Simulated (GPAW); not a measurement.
# Energy-loss spectra of BaTiO3 at finite momentum

Wanted: the plasmon energy of BaTiO3 and how it moves with q.

Main program and level: GPAW 26.7.0; DFT, LDA, plane-wave PAW (GPAW data sets), scalar-relativistic, RPA, finite momentum transfer.

Report form: the programs' logs are mostly left out.

## (1) The structure

Symmetry: P4/mmm, No. 123, tetragonal system. Conventional cell: a = 4.000 Å, b = 4.000 Å, c = 4.018 Å, α = 90.00°, β = 90.00°, γ = 90.00°. Nearest to Ba lie 12 O at 2.83 Å. Nearest to Ti lie 6 O at 2.00 to 2.01 Å. O has 2 Ti at 2.00 Å and 4 Ba at 2.83 Å nearest. Nearest to O lie 2 Ti at 2.01 Å and 4 Ba at 2.83 Å. Farther neighbours and most contacts between anions are not listed.

## (2) Ground state

First the ground state: is it a metal or has it a gap?

This step: DFT, LDA, plane-wave PAW (GPAW data sets), scalar-relativistic, ground state (GPAW 26.7.0).

gs.py reads:

```python
from ase import Atoms
from ase.dft.bandgap import bandgap
from gpaw import GPAW, PW, FermiDirac

atoms = Atoms(['Ba', 'Ti', 'O', 'O', 'O'],
              cell=[[3.999800000000, 0.000000000000, 0.000000000000],
                    [0.000000000000, 3.999800000000, 0.000000000000],
                    [0.000000000000, 0.000000000000, 4.018000000000]],
              scaled_positions=[[0.000000000000, 0.000000000000, 0.000000000000],
                                [0.500000000000, 0.500000000000, 0.500000000000],
                                [0.000000000000, 0.500000000000, 0.500000000000],
                                [0.500000000000, 0.000000000000, 0.500000000000],
                                [0.500000000000, 0.500000000000, 0.000000000000]],
              pbc=[True, True, True])
atoms.calc = GPAW(mode=PW(500), xc='LDA', kpts={'size': (6, 6, 6), 'gamma': True},
                  occupations=FermiDirac(0.05), maxiter=150, txt='gs.txt')
print('energy (eV)', atoms.get_potential_energy())
print('Fermi level (eV)', atoms.calc.get_fermi_level())
print('valence electrons', atoms.calc.get_number_of_electrons())
print('gap (eV)', bandgap(atoms.calc, output=None)[0])
print('direct gap (eV)', bandgap(atoms.calc, direct=True, output=None)[0])
atoms.calc.write('gs.gpw')
```

Command:

```bash
$ OMP_NUM_THREADS=1 python gs.py
```

The job ended after 40 s (1 thread of Arm Neoverse V1, shared host; peak memory 0.18 GiB).

Read-outs, printed or worked out from the files:

| Item | Value |
| --- | --- |
| energy | -42.40 eV |
| Fermi energy | 8.131 eV |
| gap on the k-mesh | 1.683 eV |
| direct gap on the mesh | 1.821 eV |
| electrons | 40 |

There is a gap, 1.68 eV on this mesh (points off the mesh can give less).

## (3) Bands for the response

At the fixed density, many empty bands are solved on the mesh of the response, since the spectrum sums over them.

This step: DFT, LDA, plane-wave PAW (GPAW data sets), scalar-relativistic, bands at fixed density (GPAW 26.7.0).

nscf.py reads:

```python
from ase.dft.bandgap import bandgap
from gpaw import GPAW, FermiDirac

calc = GPAW('gs.gpw').fixed_density(kpts={'size': (8, 8, 8), 'gamma': True}, nbands=49, convergence={'bands': 43},
                                    occupations=FermiDirac(0.001), txt='nscf.txt')
print('gap (eV)', bandgap(calc, output=None)[0])
print('direct gap (eV)', bandgap(calc, direct=True, output=None)[0])
print('top band over the Fermi level (eV)', min(calc.get_eigenvalues(kpt=k)[42] for k in range(len(calc.get_ibz_k_points()))) - calc.get_fermi_level())
calc.write('full.gpw', mode='all')
```

Command:

```bash
$ OMP_NUM_THREADS=1 python nscf.py
```

The job ended after 2 min (1 thread; peak memory 0.29 GiB).

## (4) Loss at finite momentum

The inverse dielectric function at finite momentum is what electrons and inelastic X-rays measure.

This step: DFT, LDA, plane-wave PAW (GPAW data sets), scalar-relativistic, RPA, finite momentum transfer (GPAW 26.7.0).

eels.py reads:

```python
import numpy as np
from gpaw.response.df import DielectricFunction

df = DielectricFunction('full.gpw', frequencies={'type': 'nonlinear', 'domega0': 0.03, 'omega2': 8},
                        ecut=30,
                        eta=0.15,
                        nbands=43,
                        txt='df.txt')
for i, q_c in enumerate([[0.0000000000, 0.0000000000, 0.1250000000], [0.0000000000, 0.0000000000, 0.2500000000], [0.0000000000, 0.0000000000, 0.5000000000]]):
    df.get_eels_spectrum(xc='RPA', q_c=np.array(q_c), filename=f'eels_{i}.csv')
```

Command:

```bash
$ OMP_NUM_THREADS=1 python eels.py
```

It took 37 s on 1 thread; peak memory 0.3 GiB.

Numbers from this step:

* centre of weight of the strongest loss peak in the window: 13.04 eV

The momentum lies along (0.00, 0.00, 1.00); shown as far as the bands summed reach, 20 eV. Table of loss function −Im 1/ε(q,E) by energy loss; read off at these points:

```csv
energy loss (eV),q = 0.20 Å⁻¹,q = 0.39 Å⁻¹,q = 0.78 Å⁻¹
0.00,0,0,0
0.50,9.5e-4,8.4e-4,6.5e-4
1.00,0.00208,0.00181,0.00136
1.50,0.00389,0.00313,0.00225
2.00,0.0111,0.00600,0.00356
2.50,0.0256,0.0159,0.00621
3.00,0.0422,0.0349,0.0166
3.50,0.0643,0.0636,0.0524
4.00,0.102,0.128,0.104
4.50,0.153,0.160,0.113
5.00,0.185,0.164,0.151
5.27,0.194,0.173,0.125
5.50,0.182,0.163,0.127
6.00,0.122,0.121,0.108
6.50,0.115,0.0768,0.0829
7.00,0.144,0.0795,0.0848
7.50,0.174,0.117,0.0828
8.00,0.144,0.136,0.0874
8.50,0.187,0.154,0.0951
9.00,0.209,0.178,0.111
9.50,0.224,0.211,0.150
10.00,0.248,0.241,0.176
10.50,0.281,0.284,0.259
11.00,0.352,0.341,0.319
11.50,0.363,0.351,0.298
12.00,0.514,0.517,0.437
12.50,0.738,0.816,0.810
13.00,0.922,0.936,0.892
13.08,0.949,0.914,0.861
13.50,0.746,0.840,0.791
14.00,0.581,0.522,0.470
14.50,0.413,0.396,0.329
15.00,0.422,0.379,0.261
15.50,0.425,0.433,0.309
16.00,0.395,0.421,0.352
16.50,0.368,0.379,0.329
17.00,0.371,0.325,0.259
17.50,0.340,0.331,0.245
18.00,0.369,0.378,0.307
18.50,0.388,0.449,0.386
18.74,0.394,0.462,0.421
19.00,0.369,0.417,0.386
19.50,0.384,0.397,0.359
```

The loss function −Im 1/ε(q,E) (q = 0.20 Å⁻¹) has its highest peak at 13.1 eV.

## (5) Outcome

- centre of weight of the strongest loss peak in the window (loss at finite momentum, q = 0.20 per Å): 13.0 eV

What this shows: At q = 0.20 Å⁻¹ the loss function has distinct maxima near 5.3 eV, 13.1 eV and 15.4 eV. Loss at finite momentum: the centre of weight of the main loss peak, taken over the points above half height, moves from 13.0 eV at q = 0.20 Å⁻¹ to 13.0 eV at 0.78 Å⁻¹. Heights and fine structure depend on the k-mesh and the broadening typed. Spin-orbit coupling is left out although heavy atoms are present. The window ends at 20 eV, and stronger loss can lie above it. Excitons are missing, and the LDA gap sets the onset of loss too low as a rule.

[Machine, clock and banner lines and Python warnings are left out of the logs.]

[Logs are printed without paths, hosts, clocks, repeated set-up lines and the standing remarks that a program may print on its own settings, such as how far it seeks lower states.]

[Hosts, paths, dates, database ids (printed as entryN), source tags and the programs' standing remarks are cut or masked in the printed files.]
